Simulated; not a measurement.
```
! title: Sc2TiO5 (Cmc2_1) as a reference phase
! method: plane-wave PAW DFT, r2SCAN; relaxation of a reference phase for chemical potentials; PAW set soft_1
! program: unnamed code
! settings: cutoff 500 eV, 7×7×3 k-mesh, smearing width 0.01 eV, PAW set soft 1
! cost: 1 run, 2 min in all on 4 threads of Arm Neoverse V2, shared host (the runs of this entry)
! formation energy from Sc (hcp), Ti (hcp) and O (O2 molecule): -3.668 eV/atom
! volume per atom, start and end: 12.56 and 12.49 Å³
! cell vectors at the end, lengths: 5.425, 5.425, 10.246 Å
CELL_PARAMETERS angstrom
1.92224 -5.07253 0.00000
1.92224 5.07253 0.00000
0.00000 0.00000 10.24627
ATOMIC_POSITIONS crystal
Sc 0.63720 0.36280 0.56340
Sc 0.69414 0.30586 0.25043
Sc 0.30586 0.69414 0.75043
Sc 0.36280 0.63720 0.06340
Ti 0.63314 0.36686 0.94076
Ti 0.36686 0.63314 0.44076
O 0.55389 0.44611 0.10833
O 0.81483 0.18517 0.43014
O 0.72885 0.27115 0.75839
O 0.80058 0.19942 0.06755
O 0.53702 0.46298 0.38099
O 0.27115 0.72885 0.25839
O 0.18517 0.81483 0.93014
O 0.44611 0.55389 0.60833
O 0.46298 0.53702 0.88099
O 0.19942 0.80058 0.56755
```

[Logs are printed without paths, hosts, clocks, repeated set-up lines and the standing remarks that a program may print on its own settings, such as how far it seeks lower states.]

[Hosts, paths, dates, database ids (printed as entryN), source tags and the programs' standing remarks are cut or masked in the printed files.]
